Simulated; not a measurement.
## Sensitivity of the G0W0 gap of In2S3 (R-3c)

A base run on In2S3 (R-3c), then changed inputs.

Calculated with an electronic-structure code; G0W0 on LDA, plane waves, PAW; PAW set soft_1.

### 1. Set-up

The structure is trigonal, space group R-3c (No. 167). Conventional cell: a = 6.561 Å, b = 6.561 Å, c = 17.570 Å, α = 90.00°, β = 90.00°, γ = 120.00°. In has 6 S at 2.55 to 2.69 Å nearest. S has 4 In at 2.55 to 2.69 Å nearest. Farther neighbours and most contacts between anions are not listed.

Geometry: measured cell, ions relaxed with LDA. The runs that relaxed it are not among those shown.

### 2. The base run: 2×2×2 mesh, 495 empty bands, screening to 100 eV, PAW set soft_1 files

Now the one-shot GW correction: screening in the RPA, then the self-energy of the levels asked for. This step takes PAW set soft_1 files.

input.yaml

```yaml
crystal:
  lattice:
    - [3.2805, 1.8939975581, 5.8566666667]
    - [-3.2805, 1.8939975581, 5.8566666667]
    - [0.0, -3.7879951162, 5.8566666667]
  atoms:
    - { symbol: In, position: [0.3553784726, 0.3553784726, 0.3553784726] }
    - { symbol: In, position: [0.1446215274, 0.1446215274, 0.1446215274] }
    - { symbol: In, position: [0.6446215274, 0.6446215274, 0.6446215274] }
    - { symbol: In, position: [0.8553784726, 0.8553784726, 0.8553784726] }
    - { symbol: S, position: [0.5468948785, 0.9531051215, 0.25] }
    - { symbol: S, position: [0.25, 0.5468948785, 0.9531051215] }
    - { symbol: S, position: [0.9531051215, 0.25, 0.5468948785] }
    - { symbol: S, position: [0.4531051215, 0.0468948785, 0.75] }
    - { symbol: S, position: [0.75, 0.4531051215, 0.0468948785] }
    - { symbol: S, position: [0.0468948785, 0.75, 0.4531051215] }
kpoints:
  mp_grid: { grid: [2, 2, 2] }
hamiltonian:
  xc: lda
  pseudopotentials: { kind: paw, paw: { folder: soft_1 }, xc_functional: pbe }
scf:
  occupations: { method: fixed }
gw:
  n_empty_bands: 495
  ecut_chi: 100
  qp_bands: [v3, c3]
  qp_kpoints: band_edges
  screening: { model: contour_deformation }
```

Started as:

```sh
$ dft run input.yaml --threads 4 --pin off --max-ram 138240MiB --backend cuda --events-out ev --progress --plain --runs-dir out --devices 1 --max-vram 26GiB
```

Numbers of over 12 decimals in the logs are rounded to 6 here.

What it wrote:

```text
GPUs: using 1 of 1 available (devices: 1).
Engine: dft, x86_64-unknown-linux-gnu
Pseudopotentials: kind: paw
Pseudopotential: In, paw, valence charge 13, recommended cutoff 420 eV (normal), soft_1/In.paw
Pseudopotential: S, paw, valence charge 6, recommended cutoff 420 eV (normal), soft_1/S.paw
Functional definition: SPW92
  exchange = slater_x
  correlation = pw_c
device memory: the entry about to start is reckoned to put 5.3 GiB on a device that reports 67.5 GiB free (of which the cap on the GPU budget leaves the run 26.0 GiB)
GPU FFT provider: cuFFT
GPU libraries: cuBLAS 13.8.2, cuFFT 12.4.0, cuSOLVER 12.3.4
Crystal: 10 atoms, lattice volume = 218.334 Å³
Basis set: ecut = 420 eV, 4243 PW (Γ)
Bands: 54, of which v1, the nominal top of the filled ones, is band 44 counted from 1 (43 counted from 0)
Symmetry: 12 space group operations
Space group: R-3c (ITA 167), of the structure as read, at distance tolerance 6.0e-5 Å
k-points: 4 of 8
Non-local potential: In, projectors of the file, l = 0: 2, l = 1: 2, l = 2: 2, l = 3: 1
Non-local potential: S, projectors of the file, l = 0: 2, l = 1: 2, l = 2: 1
PAW form: soft (Blöchl's): semilocal exchange-correlation on the pseudo side does not see the compensation charge
PAW frozen core: In, regenerated for the run's functional, and the local potential with it (the file was generated under x = pbe(κ = 0.804, μ = 0.219515), c = pbe(β = 0.066725))
PAW frozen core: S, regenerated for the run's functional, and the local potential with it (the file was generated under x = pbe(κ = 0.804, μ = 0.219515), c = pbe(β = 0.066725))
PAW one-centre angular grid: In, 590 points (default); XC on 64 Gauss nodes
PAW one-centre angular grid: S, 110 points (default); XC on 64 Gauss nodes
Initial density: superposition of atomic densities (chi_scale 0.1, normalization cell, long waves kept (reshape's long-wave potential 0.00 eV rms))
Initial wavefunctions: pseudopotential atomic-orbital guess
GPU buffer pool allocated for 110592 grid points (all kernels)
GPU transforms: local potential and band sums: pruned to the plane-wave sphere, on 48×48×48
Functional: x = slater, c = lda
SCF iter   1: F=—  HF=-27051.981477 eV  |F-HF|=—  |Δ(HF+E_count)|=         —  Δρ=2.95e-2  dr2=1.55e0  ethr=3.10e-3  ⟨swp⟩=5.2  Hψ=743  notcnv=0  defer=30
preconditioner: auto → Resta (q_TF=auto, 2.345 Å⁻¹)  ε∞=4.1  [insulator: Δε(μ)=0.699 eV  Ē_g=13.307 eV  n_scr=58 (ndim 8)  ℏωp=23.6 eV  f_vac=0.002  ε∞_Penn≈4.1]
SCF iter   2: F=—  HF=-27051.599092 eV  |F-HF|=—  |Δ(HF+E_count)|=   3.82e-1  Δρ=1.58e-2  dr2=3.85e-1  ethr=1.76e-3  ⟨swp⟩=2.0  Hψ=261  notcnv=0  defer=31
SCF iter   3: F=—  HF=-27051.491328 eV  |F-HF|=—  |Δ(HF+E_count)|=   1.08e-1  Δρ=2.07e-3  dr2=1.15e-2  ethr=4.38e-4  ⟨swp⟩=2.8  Hψ=285  notcnv=0  defer=32
[...]
NSCF: frozen V_eff on 1 k-points
SCF converged after 8 iterations
Free energy (F): -27051.490190 eV
Harris-Foulkes:  -27051.490190 eV  (|F-HF|=3.54e-9)
Internal energy: -27051.490190 eV  (E = F + TS)
E sigma→0 (E₀):  -27051.490190 eV
Fermi energy:    6.747979 eV
--- Per-component energies (eV) ---
  E_band       = -169.879580
  E_kinetic    = 1518.470792
  E_local      = -5541.923033  (includes V_loc(G=0)·N_el)
  E_nonlocal   = 1538.368711
  E_hartree    = 2179.940013
  E_xc         = -1093.456404
  E_vxc        = -855.870862  (∫ρ·V_xc dr)
  E_paw        = -19747.963541  (= ΣΔE_a)
  E_vpaw       = -1188.808091  (= ΣTr[D̂ρ^β])
  E_aug_tail   = 0.000295  (compensation charges beyond the density's cutoff)
  E_ewald      = -5906.984348
  E_core_change = 2.057324  (= ΣΔE_core)
  E_smearing   = -0.000000  (= −TS)
  E_closure    = 0.000000  (closes the sum)
  Σ components = -27051.490190   (vs F -27051.490190, Δ=0.00e0)
--- Band table (eV) ---
  k-point 0: bands = [... 40 lower, 6.6370, 6.6370, 6.6817, 6.6817, 7.2324, 9.2394, 9.6459, 11.7704, ... 6 higher]
  k-point 1: bands = [... 40 lower, 5.9173, 5.9173, 6.7267, 6.7267, 9.0658, 9.0658, 9.9656, 9.9656, ... 6 higher]
  k-point 2: bands = [... 40 lower, 5.9960, 6.3072, 6.7009, 6.7480, 9.4602, 9.5641, 9.6168, 10.3731, ... 6 higher]
  k-point 3: bands = [... 40 lower, 6.6179, 6.6179, 6.6179, 6.6179, 8.9757, 8.9757, 10.2280, 10.2280, ... 6 higher]
--- G₀W₀: contour deformation, 7 samples at zero and on the imaginary axis and 1 off it, 8 q-points, 495 empty bands' worth ---
  eigenvalues of the whole cell's RPA ε∞ on this k-mesh (on a slab, of 1 + 4πα/V) = 30.4655, 50.7121, 50.7121; static W/v taken at q = 0 is 0.022843
  bands read: the sum over 539 bands ends inside a degenerate multiplet in 3 slots, whose members it reads at an even weight; the widest, k=0: bands 539 to 540 (counted from 1) at 1/2 each
  gw.qp_kpoints: band_edges: 4 of 4 stored k-points solved, in 1 pass; an edge of the gap read off the rows below is read off those points alone
    ik  band        ε_KS         Σx   Σc(E_QP)       V_xc       Z   E_QP_lin       E_QP  E_QP is
     0    42      6.6370   -19.1038     2.3666   -16.5573  0.6999     6.4550     6.4572  root
     0    43      6.6817   -18.3527     2.4031   -15.7742  0.6953     6.5041     6.5062  root
     0    44      6.6817   -18.3527     2.4031   -15.7742  0.6953     6.5041     6.5062  root
     0    45      7.2324   -11.9336    -4.1122   -16.5667  0.7364     7.7924     7.7532  root
     0    46      9.2394   -11.2998    -3.7491   -15.4251  0.7149     9.6275     9.6155  root
     0    47      9.6459    -8.7346    -4.3747   -13.5428  0.7338    10.0993    10.0794  root
     1    42      5.9173   -18.0680     2.5838   -15.2950  0.6856     5.7267     5.7280  root
     1    43      6.7267   -18.5527     2.3521   -16.0247  0.6966     6.5487     6.5508  root
[...]
3    44      6.6179   -18.6846     2.4268   -16.0734  0.6962     6.4312     6.4335  root
     3    45      8.9757   -10.5034    -4.0113   -14.9421  0.7270     9.4207     9.4031  root
     3    46      8.9757   -10.5034    -4.0113   -14.9421  0.7270     9.4207     9.4031  root
     3    47     10.2280    -9.3540    -4.5029   -14.3091  0.7313    10.7000    10.6803  root
```

It took 7.6 s on 1 × NVIDIA H100 80GB HBM3 (shared by 3 runs) with 4 threads of AMD EPYC 7R13 (Zen 3), shared host; peak memory 1.5 GiB; 9.9 s of CPU time.

Reading the cycles: dr2 is the Hartree energy of the density residual (eV), the measure of convergence; HF is the Harris–Foulkes estimate of the energy, which meets the free energy F at convergence.

This step gave:

```
bands summed                                 : 539
RPA ε∞ on this mesh (eigenvalues)            : 30.47, 50.71, 50.71
plane waves in the screening matrix          : 495
q-points in the mesh                         : 8
G0W0 gap on the mesh                         : 1.189 eV
k of the valence top                         : 0, -0.5, -0.5
k of the conduction bottom                   : 0, 0, 0
starting gap on the mesh                     : 0.4844 eV
Z at the valence top                         : 0.6968
Z at the conduction bottom                   : 0.7364
least direct G0W0 gap on the computed points : 1.247 eV
```

The gap on the mesh goes from 0.48 eV to 1.19 eV, a correction of +0.70 eV. Between the two edge states, bare exchange in place of the xc potential would open the gap by 7.20 eV, and correlation takes back 6.49 eV.

### 3. Variant: potentials

Other atomic data (norm-conserving) test the pseudisation: the cutoff goes from 420 to 952.399 eV, with the same valence electrons.

This step: G0W0 on LDA, plane waves, norm-conserving pseudopotentials.

Edit input.yaml of step 2 so:

```diff
@@ -20,3 +20,3 @@
   xc: lda
-  pseudopotentials: { kind: paw, paw: { folder: soft_1 }, xc_functional: pbe }
+  pseudopotentials: { kind: nc }
 scf:
```

What it wrote:

```text
GPUs: using 1 of 1 available (devices: 1).
[...]
GPU FFT provider: cuFFT
GPU libraries: cuBLAS 13.8.2, cuFFT 12.4.0, cuSOLVER 12.3.4
Crystal: 10 atoms, lattice volume = 218.334 Å³
Basis set: ecut = 952.398519 eV, 14603 PW (Γ)
Bands: 54, of which v1, the nominal top of the filled ones, is band 44 counted from 1 (43 counted from 0)
[... 1 set-up line as in the run before ...]
[...]
k-points: 4 of 8
[...]
GPU buffer pool allocated for 373248 grid points (all kernels)
[...]
SCF iter   1: F=—  HF=-9022.190405 eV  |F-HF|=—  |Δ(HF+E_count)|=         —  Δρ=2.98e-2  dr2=1.51e0  ethr=3.10e-3  ⟨swp⟩=5.0  Hψ=713  notcnv=0  defer=31
[...]
SCF iter   8: F=-9021.775854 eV  HF=-9021.775854 eV  |F-HF|=1.38e-8  |Δ(HF+E_count)|=   4.93e-8  Δρ=3.84e-6  dr2=2.83e-8  ethr=1.14e-10  ⟨swp⟩=17.0  Hψ=1314  notcnv=0
SCF 1 converged in 8 iterations: F = -9021.775854 eV  dr2 = 2.83e-8
[...]
0    42      6.7537   -19.1406     2.3867   -16.5953  0.6991     6.5933     6.5950  root
     0    43      6.8053   -18.3871     2.4143   -15.8141  0.6946     6.6450     6.6467  root
     0    44      6.8053   -18.3871     2.4143   -15.8141  0.6946     6.6450     6.6467  root
     0    45      7.3397   -12.0069    -4.0492   -16.6527  0.7358     7.9664     7.9363  root
     0    46      9.3537   -11.3479    -3.7262   -15.4819  0.7142     9.7774     9.7615  root
     0    47      9.7677    -8.7953    -4.3582   -13.6116  0.7317    10.2503    10.2257  root
     1    42      6.0374   -18.0825     2.5972   -15.3122  0.6860     5.8631     5.8643  root
     1    43      6.8471   -18.5879     2.3672   -16.0640  0.6958     6.6887     6.6903  root
[...]
3    44      6.7380   -18.7169     2.4413   -16.1099  0.6955     6.5704     6.5723  root
     3    45      9.0890   -10.5492    -3.9832   -14.9998  0.7263     9.5821     9.5563  root
     3    46      9.0890   -10.5492    -3.9832   -14.9998  0.7263     9.5821     9.5563  root
     3    47     10.3420    -9.4236    -4.4810   -14.3841  0.7304    10.8479    10.8215  root
[key lines of the parts left out:]
SCF converged after 8 iterations
Free energy (F): -9021.775854 eV
Fermi energy:    6.866536 eV
```

The job ended after 18 s (1 × NVIDIA H100 80GB HBM3 (shared by 3 runs) with 4 threads; peak memory 2.2 GiB; 21 s of CPU time).

The G0W0 gap on the mesh is 1.234 eV.

Against the base:

```
setting            base          variant
  files  PAW set soft_1  norm-conserving
```

```
                                    quantity  variant   base
                    starting gap on the mesh    0.473  0.484
                        G0W0 gap on the mesh    1.234  1.189
least direct G0W0 gap on the computed points    1.290  1.247
                        Z at the valence top    0.696  0.697
                  Z at the conduction bottom    0.736  0.736
```

### 4. Variant: potentials

This step: G0W0 on LDA, plane waves, PAW.

Edit input.yaml of step 3 so:

```diff
@@ -20,3 +20,3 @@
   xc: lda
-  pseudopotentials: { kind: nc }
+  pseudopotentials: { kind: paw, source: dft }
 scf:
```

What it wrote:

```text
GPUs: using 1 of 1 available (devices: 1).
[...]
GPU FFT provider: cuFFT
GPU libraries: cuBLAS 13.8.2, cuFFT 12.4.0, cuSOLVER 12.3.4
Crystal: 10 atoms, lattice volume = 218.334 Å³
Basis set: ecut = 710 eV, 9367 PW (Γ)
Bands: 72, of which v1, the nominal top of the filled ones, is band 60 counted from 1 (59 counted from 0)
[... 1 set-up line as in the run before ...]
[...]
k-points: 4 of 8
[...]
GPU buffer pool allocated for 373248 grid points (all kernels)
[...]
SCF iter   1: F=—  HF=-40528.677903 eV  |F-HF|=—  |Δ(HF+E_count)|=         —  Δρ=3.48e-2  dr2=1.64e0  ethr=3.10e-3  ⟨swp⟩=5.0  Hψ=904  notcnv=0  defer=38
[...]
SCF iter   8: F=-40528.194004 eV  HF=-40528.194004 eV  |F-HF|=3.70e-9  |Δ(HF+E_count)|=   9.82e-8  Δρ=3.55e-6  dr2=2.83e-8  ethr=8.33e-11  ⟨swp⟩=13.5  Hψ=1273  notcnv=0
SCF 1 converged in 8 iterations: F = -40528.194004 eV  dr2 = 2.83e-8
[...]
0    58      7.5594   -19.1072     2.3875   -16.5659  0.7001     7.4041     7.4056  root
     0    59      7.6041   -18.3559     2.4149   -15.7804  0.6956     7.4419     7.4436  root
     0    60      7.6041   -18.3559     2.4149   -15.7804  0.6956     7.4419     7.4436  root
     0    61      8.1569   -11.9628    -4.1081   -16.5926  0.7363     8.7224     8.6785  root
     0    62     10.1631   -11.3087    -3.7446   -15.4369  0.7151    10.5596    10.5466  root
     0    63     10.5689    -8.7480    -4.3746   -13.5561  0.7341    11.0234    11.0025  root
     1    58      6.8399   -18.0718     2.5928   -15.3013  0.6856     6.6615     6.6624  root
     1    59      7.6494   -18.5556     2.3674   -16.0318  0.6968     7.4914     7.4930  root
[...]
3    60      7.5404   -18.6880     2.4415   -16.0808  0.6965     7.3728     7.3747  root
     3    61      9.8988   -10.5106    -4.0056   -14.9526  0.7270    10.3549    10.3351  root
     3    62      9.8988   -10.5106    -4.0056   -14.9526  0.7270    10.3549    10.3351  root
     3    63     11.1520    -9.3742    -4.4994   -14.3287  0.7338    11.6270    11.6070  root
[key lines of the parts left out:]
SCF converged after 8 iterations
Free energy (F): -40528.194004 eV
Fermi energy:    7.670910 eV
```

Run time: 12 s. Hardware: 1 × NVIDIA H100 80GB HBM3 (shared by 3 runs) with 4 threads; peak memory 1.9 GiB; 16 s of CPU time.

The G0W0 gap on the mesh is 1.172 eV.

Against the base:

```
setting            base   variant
  files  PAW set soft_1  hard PAW
```

```
                                    quantity  variant   base
                    starting gap on the mesh    0.486  0.484
                        G0W0 gap on the mesh    1.172  1.189
least direct G0W0 gap on the computed points    1.235  1.247
                        Z at the valence top    0.697  0.697
                  Z at the conduction bottom    0.736  0.736
```

### 5. Variant: frequency model

A plasmon pole stands in for the full frequency dependence of the screening; this run shows what that costs in accuracy.

This step: G0W0 on LDA, plane waves, PAW; PAW set soft_1.

Edit input.yaml of step 4 so:

```diff
@@ -20,3 +20,3 @@
   xc: lda
-  pseudopotentials: { kind: paw, source: dft }
+  pseudopotentials: { kind: paw, paw: { folder: soft_1 }, xc_functional: pbe }
 scf:
@@ -28,2 +28,2 @@
   qp_kpoints: band_edges
-  screening: { model: contour_deformation }
+  screening: { model: godby_needs }
```

What it wrote:

```text
GPUs: using 1 of 1 available (devices: 1).
[...]
GPU FFT provider: cuFFT
GPU libraries: cuBLAS 13.8.2, cuFFT 12.4.0, cuSOLVER 12.3.4
Crystal: 10 atoms, lattice volume = 218.334 Å³
Basis set: ecut = 420 eV, 4243 PW (Γ)
Bands: 54, of which v1, the nominal top of the filled ones, is band 44 counted from 1 (43 counted from 0)
[... 1 set-up line as in the run before ...]
[...]
k-points: 4 of 8
[...]
GPU buffer pool allocated for 110592 grid points (all kernels)
[...]
SCF iter   1: F=—  HF=-27051.981477 eV  |F-HF|=—  |Δ(HF+E_count)|=         —  Δρ=2.95e-2  dr2=1.55e0  ethr=3.10e-3  ⟨swp⟩=5.2  Hψ=743  notcnv=0  defer=30
[...]
SCF iter   8: F=-27051.490190 eV  HF=-27051.490190 eV  |F-HF|=3.54e-9  |Δ(HF+E_count)|=   3.24e-8  Δρ=2.50e-6  dr2=2.19e-8  ethr=1.14e-10  ⟨swp⟩=14.2  Hψ=952  notcnv=0
SCF 1 converged in 8 iterations: F = -27051.490190 eV  dr2 = 2.19e-8
[...]
0    42      6.6370   -19.1038     2.3661   -16.5573  0.7629     6.4565     6.4568  root
     0    43      6.6817   -18.3527     2.4010   -15.7742  0.7597     6.5039     6.5041  root
     0    44      6.6817   -18.3527     2.4010   -15.7742  0.7597     6.5039     6.5041  root
     0    45      7.2324   -11.9336    -3.9571   -16.5667  0.7897     7.9110     7.9084  root
     0    46      9.2394   -11.2998    -3.6468   -15.4251  0.7752     9.7191     9.7179  root
     0    47      9.6459    -8.7346    -4.2964   -13.5428  0.7897    10.1590    10.1577  root
     1    42      5.9173   -18.0680     2.5538   -15.2950  0.7598     5.6975     5.6980  root
     1    43      6.7267   -18.5527     2.3473   -16.0247  0.7611     6.5457     6.5460  root
[...]
3    44      6.6179   -18.6846     2.4243   -16.0734  0.7609     6.4307     6.4310  root
     3    45      8.9757   -10.5034    -3.9022   -14.9421  0.7848     9.5140     9.5122  root
     3    46      8.9757   -10.5034    -3.9022   -14.9421  0.7848     9.5140     9.5122  root
     3    47     10.2280    -9.3540    -4.3896   -14.3091  0.7899    10.7959    10.7936  root
[key lines of the parts left out:]
SCF converged after 8 iterations
Free energy (F): -27051.490190 eV
Fermi energy:    6.747979 eV
```

Run time: 11 s. Hardware: 1 × NVIDIA H100 80GB HBM3 (shared by 3 runs) with 4 threads; peak memory 1.6 GiB.

The G0W0 gap on the mesh is 1.344 eV.

Against the base:

```
        setting                 base       variant
frequency model  contour deformation  plasmon pole
```

```
                                    quantity  variant   base
                    starting gap on the mesh    0.484  0.484
                        G0W0 gap on the mesh    1.344  1.189
least direct G0W0 gap on the computed points    1.404  1.247
                        Z at the valence top    0.761  0.697
                  Z at the conduction bottom    0.790  0.736
```

### 6. Summary of results

```yaml
base: 1.19 eV, 7.6 s
potentials: 1.23 eV, 18 s
potentials: 1.17 eV, 12 s
frequency_model: 1.34 eV, 11 s
```

Potentials: the gap moves by +0.05 eV and the time by a factor of 2.3 (the plane-wave cutoff goes from 420 to 952.399 eV). Potentials: the gap moves by −0.02 eV (the plane-wave cutoff goes from 420 to 710 eV). Frequency model: the gap moves by +0.16 eV. All runs here use a coarse mesh and modest cutoffs; they test settings and are not final values. The 2×2×2 mesh is coarse for this cell (its supercell is 14 Å along the shortest edge). The RPA ε∞ on it, from the LDA start, is 30.47 and 50.71; such meshes misread the long-range screening, most where the gap is narrow. The RPA ε∞ on this mesh reaches over 25; with a narrow direct gap a coarse mesh can overstate it, and the correction is then too small. The many-body steps are scalar-relativistic: spin-orbit coupling is not in them.

[Paths, hosts, dates, memory and timing lines, banners, echoed tables and standing remarks are left out of the program output.]

[Logs are printed without paths, hosts, clocks, repeated set-up lines and the standing remarks that a program may print on its own settings, such as how far it seeks lower states.]

[Runs of the session that timed out or met a known fault of the program may be left out.]

[Cells called generated may have been cut or substituted from an entry of the Crystallography Open Database or the Materials Project.]

[Hosts, paths, dates, database ids (printed as entryN), source tags and the programs' standing remarks are cut or masked in the printed files.]
